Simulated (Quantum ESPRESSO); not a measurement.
## PbSe (Clausthalite): functionals and potentials for phonons

How much do the vibrations of PbSe (Clausthalite) move from one level of theory to another?

Calculated with Quantum ESPRESSO 7.5; DFT LDA, scalar-relativistic, plane waves, PseudoDojo norm-conserving pseudopotentials.

Report form: the programs' logs are mostly left out.

## Step 1: The structure

Symmetry: Fm-3m, No. 225, cubic system. The conventional cell has a = 6.121 Å, b = 6.121 Å, c = 6.121 Å, α = 90.00°, β = 90.00°, γ = 90.00°. Nearest to Pb lie 6 Se at 3.06 Å. Se has 6 Pb at 3.06 Å nearest. Farther neighbours and most contacts between anions are not listed.

## Step 2: A first look

A cheap run with smearing and empty bands tells whether the crystal has a gap, which decides between fixed occupations and smearing later on.

probe.in

```
&CONTROL
  calculation = 'scf'
  prefix      = 'x'
  outdir      = './tmp'
  pseudo_dir  = './pseudo'
  tprnfor     = .true.
  tstress     = .true.
  verbosity   = 'high'
/
&SYSTEM
  ibrav       = 0
  nat         = 2
  ntyp        = 2
  ecutwfc     = 86.0
  occupations = 'smearing'
  smearing    = 'gaussian'
  degauss     = 0.01
/
&ELECTRONS
  conv_thr         = 1.0d-07
  mixing_beta      = 0.7
  electron_maxstep = 100
/
ATOMIC_SPECIES
 Pb    207.2000  Pb.upf
 Se     78.9710  Se.upf
CELL_PARAMETERS angstrom
    -3.060650000    0.000000000    3.060650000
     0.000000000    3.060650000    3.060650000
    -3.060650000    3.060650000    0.000000000
ATOMIC_POSITIONS crystal
 Pb     0.000000000   0.000000000   0.000000000
 Se     0.500000000   0.500000000   0.500000000
K_POINTS automatic
 6 6 6 0 0 0
```

Run with:

```bash
OMP_NUM_THREADS=1 mpirun -n 4 pw.x -nk 4 -in probe.in > probe.out
```

The job ended after 5.8 s (4 MPI ranks of Arm Neoverse V2, shared host).

This step gave:

* volume per atom: 28.67 Å³
* pressure: -2.259 GPa
* gap on the k-mesh: 0.1944 eV

A gap of 0.19 eV on this mesh is too small to trust, so smearing is kept; the start stands at -2.3 GPa.

## Step 3: Relaxation

The relaxation runs at a cutoff a fifth above that of the response, since stress converges more slowly with the basis than frequencies do. Forces and stress are brought to rest with tight thresholds.

relax.in

```
&CONTROL
  calculation   = 'vc-relax'
  prefix        = 'x'
  outdir        = './tmp'
  pseudo_dir    = './pseudo'
  tprnfor       = .true.
  tstress       = .true.
  forc_conv_thr = 2.0d-05
  etot_conv_thr = 1.0d-07
  nstep         = 40
/
&SYSTEM
  ibrav       = 0
  nat         = 2
  ntyp        = 2
  ecutwfc     = 103
  occupations = 'smearing'
  smearing    = 'gaussian'
  degauss     = 0.002
/
&ELECTRONS
  conv_thr         = 1.0d-11
  mixing_beta      = 0.7
  electron_maxstep = 100
/
&IONS
/
&CELL
  press_conv_thr = 0.2
/
ATOMIC_SPECIES
 Pb    207.2000  Pb.upf
 Se     78.9710  Se.upf
CELL_PARAMETERS angstrom
    -3.060650000    0.000000000    3.060650000
     0.000000000    3.060650000    3.060650000
    -3.060650000    3.060650000    0.000000000
ATOMIC_POSITIONS crystal
 Pb     0.000000000   0.000000000   0.000000000
 Se     0.500000000   0.500000000   0.500000000
K_POINTS automatic
 10 10 10 0 0 0
```

Run with:

```bash
OMP_NUM_THREADS=1 mpirun -n 4 pw.x -nk 4 -in relax.in > relax.out
```

Run time: 2.6 min. Hardware: 4 MPI ranks; 10 min of CPU time.

Relaxation path:

| step | energy less that of the first step (eV) | largest force (eV/Å) | pressure (GPa) | volume (Å³) |
| --- | --- | --- | --- | --- |
| 1 | 0.0000 | 0.0000 | -2.11 | 57.34 |
| 2 | -0.0071 | 0.0000 | -1.57 | 56.73 |
| 3 | -0.0136 | 0.0000 | -0.70 | 55.81 |
| 4 | -0.0152 | 0.0000 | 0.03 | 55.09 |
| 5 | -0.0152 | 0.0000 | 0.00 | 55.12 |
| 6 | -0.0152 | 0.0000 | 0.00 | 55.12 |
| 7 | -0.0151 | 0.0000 | 0.00 | 55.12 |

| conventional cell, symmetrised | before | after | change |
| --- | --- | --- | --- |
| a (Å) | 6.121 | 6.041 | -1.3 % |
| b (Å) | 6.121 | 6.041 | -1.3 % |
| c (Å) | 6.121 | 6.041 | -1.3 % |
| volume (Å³/atom) | 28.67 | 27.56 | -3.9 % |

Final coordinates:

```cif
data_structure
_symmetry_space_group_name_H-M 'P 1'
_symmetry_Int_Tables_number 1
_cell_length_a 4.2717
_cell_length_b 4.2717
_cell_length_c 4.2717
_cell_angle_alpha 60.000
_cell_angle_beta 60.000
_cell_angle_gamma 60.000
_cell_volume 55.12
loop_
_atom_site_label
_atom_site_type_symbol
_atom_site_fract_x
_atom_site_fract_y
_atom_site_fract_z
_atom_site_occupancy
Pb1 Pb 0.00000 0.00000 0.00000 1
Se2 Se 0.50000 0.50000 0.50000 1
```

The last row of the table of steps is pw.x's closing run on a basis chosen anew for the final cell, so its energy can jump.

Numbers from this step:

* volume per atom: 27.56 Å³
* pressure: 0 GPa
* gap on the k-mesh: 0.05780 eV

The volume changes by -3.9 % from the cell with which this run began.

## Step 4: Ground state

Perturbation theory inherits every error of the wavefunctions, so the threshold is set near the limit of the arithmetic. Smearing stays on, as the first look found no gap above 0.3 eV.

scf.in

```
&CONTROL
  calculation = 'scf'
  prefix      = 'x'
  outdir      = './tmp'
  pseudo_dir  = './pseudo'
  tprnfor     = .true.
  tstress     = .true.
/
&SYSTEM
  ibrav       = 0
  nat         = 2
  ntyp        = 2
  ecutwfc     = 86.0
  occupations = 'smearing'
  smearing    = 'gaussian'
  degauss     = 0.002
/
&ELECTRONS
  conv_thr         = 1.0d-12
  mixing_beta      = 0.7
  electron_maxstep = 100
/
ATOMIC_SPECIES
 Pb    207.2000  Pb.upf
 Se     78.9710  Se.upf
CELL_PARAMETERS angstrom
    -3.020580898    0.000000000    3.020580898
     0.000000000    3.020580898    3.020580898
    -3.020580898    3.020580898    0.000000000
ATOMIC_POSITIONS crystal
 Pb     0.000000000   0.000000000   0.000000000
 Se     0.500000000   0.500000000   0.500000000
K_POINTS automatic
 12 12 12 0 0 0
```

Run with:

```bash
OMP_NUM_THREADS=1 mpirun -n 4 pw.x -nk 4 -in scf.in > scf.out
```

Run time: 28 s. Hardware: 4 MPI ranks; 1.9 min of CPU time.

Numbers from this step:

- pressure: 0.002 GPa
- gap on the k-mesh: 0.05770 eV

The cell stands at 0.002 GPa, close enough for phonons.

## Step 5: Linear response at Γ

At q = 0 one unit cell holds all displacements; symmetry groups them into irreducible representations that are solved one by one. With smeared occupations no response to a homogeneous field can be asked.

ph.in

```
phonons
&INPUTPH
  prefix       = 'x'
  outdir       = './tmp'
  fildyn       = 'g.dyn'
  tr2_ph       = 1.0d-18
  alpha_mix(1) = 0.4
  nmix_ph      = 8
/
0.000000000000 0.000000000000 0.000000000000
```

Run with:

```bash
OMP_NUM_THREADS=1 mpirun -n 4 ph.x -nk 4 -in ph.in > ph.out
```

It took 7.5 min on 4 MPI ranks.

Numbers from this step:

| Property | Result |
| --- | --- |
| largest acoustic frequency at the zone centre before the sum rule | -1.16 cm⁻¹ |
| highest optical zone-centre mode (no LO-TO term) | 46.5 cm⁻¹ |
| lowest optical zone-centre mode | 46.5 cm⁻¹ |

The acoustic modes at Γ come out as far as 1.2 cm⁻¹ from zero, where they should vanish, a small numerical error.

## Step 6: Modes with the sum rule

A rigid shift of the crystal must cost nothing, but grids and finite bases break this; the acoustic sum rule is imposed before the matrix is diagonalised again.

dynmat.in

```
&INPUT
  fildyn = 'g.dyn'
  asr    = 'simple'
  fileig = 'dynmat.eig'
/
```

Run with:

```bash
dynmat.x -in dynmat.in > dynmat.out
```

Run time: 0.47 s. Hardware: 1 thread.

Numbers from this step:

| Item | Value |
| --- | --- |
| highest optical zone-centre mode (no LO-TO term) | 46.56 cm⁻¹ |
| lowest optical zone-centre mode | 46.56 cm⁻¹ |

Unit eigenvectors of the mass-weighted matrix after the sum rule; no LO-TO term. The modes at Γ (shares of kinetic energy by element, %):

| mode | frequency (cm⁻¹) | symmetry | Pb % | Se % |
| --- | --- | --- | --- | --- |
| 1 | 0.0 | acoustic | 72 | 28 |
| 2 | 0.0 | acoustic | 72 | 28 |
| 3 | 0.0 | acoustic | 72 | 28 |
| 4 | 46.6 | T1u | 28 | 72 |
| 5 | 46.6 | T1u | 28 | 72 |
| 6 | 46.6 | T1u | 28 | 72 |

Displacements in mode 4 (46.6 cm⁻¹), the largest set to 1:
```
Pb1  0.00 -0.02 -0.38
Se2  0.00  0.05  1.00
```

The rule moves no optical mode by more than 0.1 cm⁻¹.

## Step 7: Relaxing the cell and atoms, PBE, PseudoDojo NC

Each level has its own equilibrium cell, and frequencies belong to that cell.

The potential files change with the level, under the same file names as before.

This step: DFT PBE, scalar-relativistic, plane waves, PseudoDojo norm-conserving pseudopotentials (Quantum ESPRESSO 7.5).

Changes to relax.in since step 3:

```diff
@@ -34,5 +34,5 @@
 CELL_PARAMETERS angstrom
-    -3.060650000    0.000000000    3.060650000
-     0.000000000    3.060650000    3.060650000
-    -3.060650000    3.060650000    0.000000000
+    -3.020580898    0.000000000    3.020580898
+     0.000000000    3.020580898    3.020580898
+    -3.020580898    3.020580898    0.000000000
 ATOMIC_POSITIONS crystal
```

Run with:

```bash
OMP_NUM_THREADS=1 mpirun -n 4 pw.x -nk 4 -in relax.in > relax.out
```

Wall time 2.9 min (4 MPI ranks).

Step by step:

| step | energy less that of the first step (eV) | largest force (eV/Å) | pressure (GPa) | volume (Å³) |
| --- | --- | --- | --- | --- |
| 1 | 0.0000 | 0.0000 | 4.89 | 55.12 |
| 2 | -0.0353 | 0.0000 | 3.30 | 56.51 |
| 3 | -0.0595 | 0.0000 | 1.74 | 58.06 |
| 4 | -0.0701 | 0.0000 | 0.16 | 59.89 |
| 5 | -0.0702 | 0.0000 | 0.01 | 60.08 |
| 6 | -0.0702 | 0.0000 | 0.00 | 60.09 |
| 7 | -0.0703 | 0.0000 | 0.00 | 60.09 |

| conventional cell, symmetrised | before | after | change |
| --- | --- | --- | --- |
| a (Å) | 6.041 | 6.217 | +2.9 % |
| b (Å) | 6.041 | 6.217 | +2.9 % |
| c (Å) | 6.041 | 6.217 | +2.9 % |
| volume (Å³/atom) | 27.56 | 30.04 | +9.0 % |

The relaxed structure:

```xyz
2
Lattice="-3.1087 0.0000 3.1087 0.0000 3.1087 3.1087 -3.1087 3.1087 0.0000" Properties=species:S:1:pos:R:3 pbc="T T T"
Pb    0.0000    0.0000    0.0000
Se   -3.1087    3.1087    3.1087
```

Read from the output:

- volume per atom: 30.04 Å³
- pressure: -0.001 GPa
- gap on the k-mesh: 0.4407 eV

The volume changes by +9.0 % from the cell with which this run began.

## Step 8: Ground state, PBE, PseudoDojo NC

Changes to scf.in since step 4:

```diff
@@ -26,5 +26,5 @@
 CELL_PARAMETERS angstrom
-    -3.020580898    0.000000000    3.020580898
-     0.000000000    3.020580898    3.020580898
-    -3.020580898    3.020580898    0.000000000
+    -3.108739393    0.000000000    3.108739393
+     0.000000000    3.108739393    3.108739393
+    -3.108739393    3.108739393    0.000000000
 ATOMIC_POSITIONS crystal
```

Run with:

```bash
OMP_NUM_THREADS=1 mpirun -n 4 pw.x -nk 4 -in scf.in > scf.out
```

Elapsed: 35 s, on 4 MPI ranks; 2.4 min of CPU time.

## Step 9: Self-consistent run for the response, PBE, PseudoDojo NC

Changes to scf.in since step 8:

```diff
@@ -13,5 +13,4 @@
   ecutwfc     = 86.0
-  occupations = 'smearing'
-  smearing    = 'gaussian'
-  degauss     = 0.002
+  occupations = 'fixed'
+  nbnd        = 17
 /
```

Elapsed: 38 s, on 4 MPI ranks; 2.5 min of CPU time.

## Step 10: Linear response at Γ, PBE, PseudoDojo NC

It starts from a fresh copy of the ground state of step 9.

ph.in

```
phonons
&INPUTPH
  prefix = 'x'
  outdir = './tmp'
  fildyn = 'g.dyn'
  tr2_ph = 1.0d-18
  epsil  = .true.
/
0.000000000000 0.000000000000 0.000000000000
```

Run with:

```bash
OMP_NUM_THREADS=1 mpirun -n 4 ph.x -nk 4 -in ph.in > ph.out
```

It took 15 min on 4 MPI ranks; 60 min of CPU time.

Numbers from this step:

```yaml
miss_of_the_charge_sum_rule: 0.003880 e
largest_acoustic_frequency_at_the_zone_centre_before_the_sum_rule: -2.53 cm⁻¹
highest_optical_zone_centre_mode_no_lo_to_term: 34.17 cm⁻¹
lowest_optical_zone_centre_mode: 34.17 cm⁻¹
mean_high_frequency_dielectric_constant: 20.39
largest_born_charge_in_size_third_of_the_trace: 4.731 e
```

Born charge (rows field, columns displacement), before the sum rule (e), principal values of the symmetric part by kind of site:

| atom | atoms with these values | low | middle | high | mean |
| --- | --- | --- | --- | --- | --- |
| Pb1 | 1 | 4.73 | 4.73 | 4.73 | 4.73 |
| Se2 | 1 | -4.73 | -4.73 | -4.73 | -4.73 |

In full for Pb1:

```
4.73 0.00 0.00
0.00 4.73 0.00
0.00 0.00 4.73
```

The acoustic modes at Γ come out as far as 2.5 cm⁻¹ from zero, where they should vanish, a small numerical error; the Born charges miss their sum rule by 0.0039 e, which is good.

## Step 11: Zone-centre analysis, PBE, PseudoDojo NC

Changes to dynmat.in since step 6:

```diff
@@ -4,2 +4,3 @@
   fileig = 'dynmat.eig'
+  lperm  = .true.
 /
```

Run with:

```bash
dynmat.x -in dynmat.in > dynmat.out
```

The job ended after 0.47 s (1 thread).

Numbers from this step:

| Item | Value |
| --- | --- |
| highest optical zone-centre mode (no LO-TO term) | 34.41 cm⁻¹ |
| lowest optical zone-centre mode | 34.41 cm⁻¹ |
| mean static dielectric constant | 291.0 |

Unit eigenvectors of the mass-weighted matrix after the sum rule; no LO-TO term. Modes at Γ, with each element's share of the kinetic energy:

| mode | frequency (cm⁻¹) | symmetry | Pb % | Se % |
| --- | --- | --- | --- | --- |
| 1 | 0.0 | acoustic | 72 | 28 |
| 2 | 0.0 | acoustic | 72 | 28 |
| 3 | 0.0 | acoustic | 72 | 28 |
| 4 | 34.4 | T1u | 28 | 72 |
| 5 | 34.4 | T1u | 28 | 72 |
| 6 | 34.4 | T1u | 28 | 72 |

With PBE and PseudoDojo NC the highest optical mode lies at 34 cm⁻¹, -26.1 % from the first level, in a cell 9.0 % larger.

## Step 12: Check by a frozen phonon, PBE, PseudoDojo NC

The atoms are moved along one mode, by 0.015 Å at most in any Cartesian component, and the restoring forces give its frequency without the response code: a check of the response kernel of this functional.

frozen.in

```
&CONTROL
  calculation = 'scf'
  prefix      = 'x'
  outdir      = './tmp'
  pseudo_dir  = './pseudo'
  tprnfor     = .true.
/
&SYSTEM
  ibrav       = 0
  nat         = 2
  ntyp        = 2
  ecutwfc     = 86.0
  occupations = 'fixed'
  nbnd        = 17
/
&ELECTRONS
  conv_thr         = 1.0d-11
  mixing_beta      = 0.7
  electron_maxstep = 100
/
ATOMIC_SPECIES
 Pb    207.2000  Pb.upf
 Se     78.9710  Se.upf
CELL_PARAMETERS angstrom
    -3.108739393    0.000000000    3.108739393
     0.000000000    3.108739393    3.108739393
    -3.108739393    3.108739393    0.000000000
ATOMIC_POSITIONS crystal
 Pb     0.000919485  -0.000919485  -0.000919485
 Se     0.497587447   0.502412553   0.502412553
K_POINTS automatic
 12 12 12 0 0 0
```

Run with:

```bash
OMP_NUM_THREADS=1 mpirun -n 4 pw.x -nk 4 -in frozen.in > frozen.out
```

It took 68 s on 4 MPI ranks; 4.5 min of CPU time.

Read from the output:

```
gap on the k-mesh              : 0.4447 eV
frequency from the forces      : 35.1 cm⁻¹
frequency from linear response : 34.4 cm⁻¹
```

The forces give 35.1 cm⁻¹ against 34.4 cm⁻¹ from linear response after the sum rule.

## Step 13: Relaxation, PBE+D3(BJ), GBRV ultrasoft

The potential files change with the level, under the same file names as before.

This step: DFT PBE+D3(BJ), scalar-relativistic, plane waves, GBRV ultrasoft pseudopotentials (Quantum ESPRESSO 7.5).

Changes to relax.in since step 7:

```diff
@@ -12,9 +12,13 @@
 &SYSTEM
-  ibrav       = 0
-  nat         = 2
-  ntyp        = 2
-  ecutwfc     = 103
-  occupations = 'smearing'
-  smearing    = 'gaussian'
-  degauss     = 0.002
+  ibrav           = 0
+  nat             = 2
+  ntyp            = 2
+  ecutwfc         = 48
+  ecutrho         = 288.0
+  occupations     = 'smearing'
+  smearing        = 'gaussian'
+  degauss         = 0.002
+  vdw_corr        = 'grimme-d3'
+  dftd3_version   = 4
+  dftd3_threebody = .false.
 /
```

Run with:

```bash
OMP_NUM_THREADS=1 mpirun -n 4 pw.x -nk 4 -in relax.in > relax.out
```

Elapsed: 46 s, on 4 MPI ranks.

Step by step:

| step | energy less that of the first step (eV) | largest force (eV/Å) | pressure (GPa) | volume (Å³) |
| --- | --- | --- | --- | --- |
| 1 | 0.0000 | 0.0000 | 2.45 | 55.12 |
| 2 | -0.0089 | 0.0000 | 1.69 | 55.81 |
| 3 | -0.0151 | 0.0000 | 0.91 | 56.58 |
| 4 | -0.0178 | 0.0000 | 0.04 | 57.49 |
| 5 | -0.0178 | 0.0000 | 0.00 | 57.54 |
| 6 | -0.0178 | 0.0000 | 0.00 | 57.54 |
| 7 | -0.0185 | 0.0000 | 0.01 | 57.54 |

| conventional cell, symmetrised | before | after | change |
| --- | --- | --- | --- |
| a (Å) | 6.041 | 6.128 | +1.4 % |
| b (Å) | 6.041 | 6.128 | +1.4 % |
| c (Å) | 6.041 | 6.128 | +1.4 % |
| volume (Å³/atom) | 27.56 | 28.77 | +4.4 % |

The relaxed structure:

```
Pb Se
1.0
    -3.06411    0.00000    3.06411
     0.00000    3.06411    3.06411
    -3.06411    3.06411    0.00000
Pb Se
1 1
Direct
  0.00000 0.00000 0.00000
  0.50000 0.50000 0.50000
```

Read from the output:

- volume per atom: 28.77 Å³
- pressure: 0.007000 GPa
- gap on the k-mesh: 0.3049 eV

The volume changes by +4.4 % from the cell with which this run began.

## Step 14: Ground state, PBE+D3(BJ), GBRV ultrasoft

scf.in

```
&CONTROL
  calculation = 'scf'
  prefix      = 'x'
  outdir      = './tmp'
  pseudo_dir  = './pseudo'
  tprnfor     = .true.
  tstress     = .true.
/
&SYSTEM
  ibrav           = 0
  nat             = 2
  ntyp            = 2
  ecutwfc         = 40.0
  ecutrho         = 240.0
  occupations     = 'smearing'
  smearing        = 'gaussian'
  degauss         = 0.002
  vdw_corr        = 'grimme-d3'
  dftd3_version   = 4
  dftd3_threebody = .false.
/
&ELECTRONS
  conv_thr         = 1.0d-12
  mixing_beta      = 0.7
  electron_maxstep = 100
/
ATOMIC_SPECIES
 Pb    207.2000  Pb.upf
 Se     78.9710  Se.upf
CELL_PARAMETERS angstrom
    -3.064113387    0.000000000    3.064113387
     0.000000000    3.064113387    3.064113387
    -3.064113387    3.064113387    0.000000000
ATOMIC_POSITIONS crystal
 Pb     0.000000000   0.000000000   0.000000000
 Se     0.500000000   0.500000000   0.500000000
K_POINTS automatic
 12 12 12 0 0 0
```

Run with:

```bash
OMP_NUM_THREADS=1 mpirun -n 4 pw.x -nk 4 -in scf.in > scf.out
```

It took 11 s on 4 MPI ranks.

This step gave:

* pressure: 0.02800 GPa
* gap on the k-mesh: 0.3048 eV

## Step 15: Ground state, PBE+D3(BJ), GBRV ultrasoft

Changes to scf.in since step 14:

```diff
@@ -14,5 +14,4 @@
   ecutrho         = 240.0
-  occupations     = 'smearing'
-  smearing        = 'gaussian'
-  degauss         = 0.002
+  occupations     = 'fixed'
+  nbnd            = 12
   vdw_corr        = 'grimme-d3'
```

The job ended after 11 s (4 MPI ranks; 44 s of CPU time).

## Step 16: Hessian of the dispersion term, PBE+D3(BJ), GBRV ultrasoft

The dispersion term is no part of the electronic response, so its second derivatives are made apart and read by ph.x.

d3hess.in

```
&INPUT
  prefix = 'x'
  outdir = './tmp'
  step   = 0.001
/
```

Run with:

```bash
d3hess.x -in d3hess.in > d3hess.out
```

Run time: 1.5 s. Hardware: 1 thread.

## Step 17: Linear response at Γ, PBE+D3(BJ), GBRV ultrasoft

It starts from a fresh copy of the ground state of step 15.

ph.in is that of step 10.

Run with:

```bash
OMP_NUM_THREADS=1 mpirun -n 4 ph.x -nk 4 -in ph.in > ph.out
```

It took 3.8 min on 4 MPI ranks; 15 min of CPU time.

This step gave:

```yaml
miss_of_the_charge_sum_rule: 2.00e-5 e
largest_acoustic_frequency_at_the_zone_centre_before_the_sum_rule: -0.66 cm⁻¹
highest_optical_zone_centre_mode_no_lo_to_term: 52.72 cm⁻¹
lowest_optical_zone_centre_mode: 52.72 cm⁻¹
mean_high_frequency_dielectric_constant: 23.92
largest_born_charge_in_size_third_of_the_trace: 4.674 e
```

Born charge (rows field, columns displacement), before the sum rule (e), principal values of the symmetric part by kind of site:

| atom | atoms with these values | low | middle | high | mean |
| --- | --- | --- | --- | --- | --- |
| Pb1 | 1 | 4.67 | 4.67 | 4.67 | 4.67 |
| Se2 | 1 | -4.67 | -4.67 | -4.67 | -4.67 |

In full for Se2:

```
-4.67  0.00  0.00
 0.00 -4.67  0.00
 0.00  0.00 -4.67
```

The acoustic modes at Γ come out as far as 0.7 cm⁻¹ from zero, where they should vanish, a small numerical error; the Born charges miss their sum rule by 2.0e-5 e, which is good.

## Step 18: Modes with the sum rule, PBE+D3(BJ), GBRV ultrasoft

dynmat.in is that of step 11.

Run with:

```bash
dynmat.x -in dynmat.in > dynmat.out
```

Wall time 0.47 s (1 thread).

Read from the output:

```
highest optical zone-centre mode (no LO-TO term) : 52.74 cm⁻¹
lowest optical zone-centre mode                  : 52.74 cm⁻¹
mean static dielectric constant                  : 141.4
```

Unit eigenvectors of the mass-weighted matrix after the sum rule; no LO-TO term. The modes at Γ (shares of kinetic energy by element, %):

| mode | frequency (cm⁻¹) | symmetry | Pb % | Se % |
| --- | --- | --- | --- | --- |
| 1 | 0.0 | acoustic | 72 | 28 |
| 2 | 0.0 | acoustic | 72 | 28 |
| 3 | 0.0 | acoustic | 72 | 28 |
| 4 | 52.7 | T1u | 28 | 72 |
| 5 | 52.7 | T1u | 28 | 72 |
| 6 | 52.7 | T1u | 28 | 72 |

With PBE+D3(BJ) and GBRV ultrasoft the highest optical mode lies at 53 cm⁻¹, +13.3 % from the first level, in a cell 4.4 % larger.

(Continued in part 2 of 2.)

[Host names and launcher messages were left out of these logs when they were recorded.]

[Logs are printed without paths, hosts, clocks, repeated set-up lines and the standing remarks that a program may print on its own settings, such as how far it seeks lower states.]

[Hosts, paths, dates, database ids (printed as entryN), source tags and the programs' standing remarks are cut or masked in the printed files.]
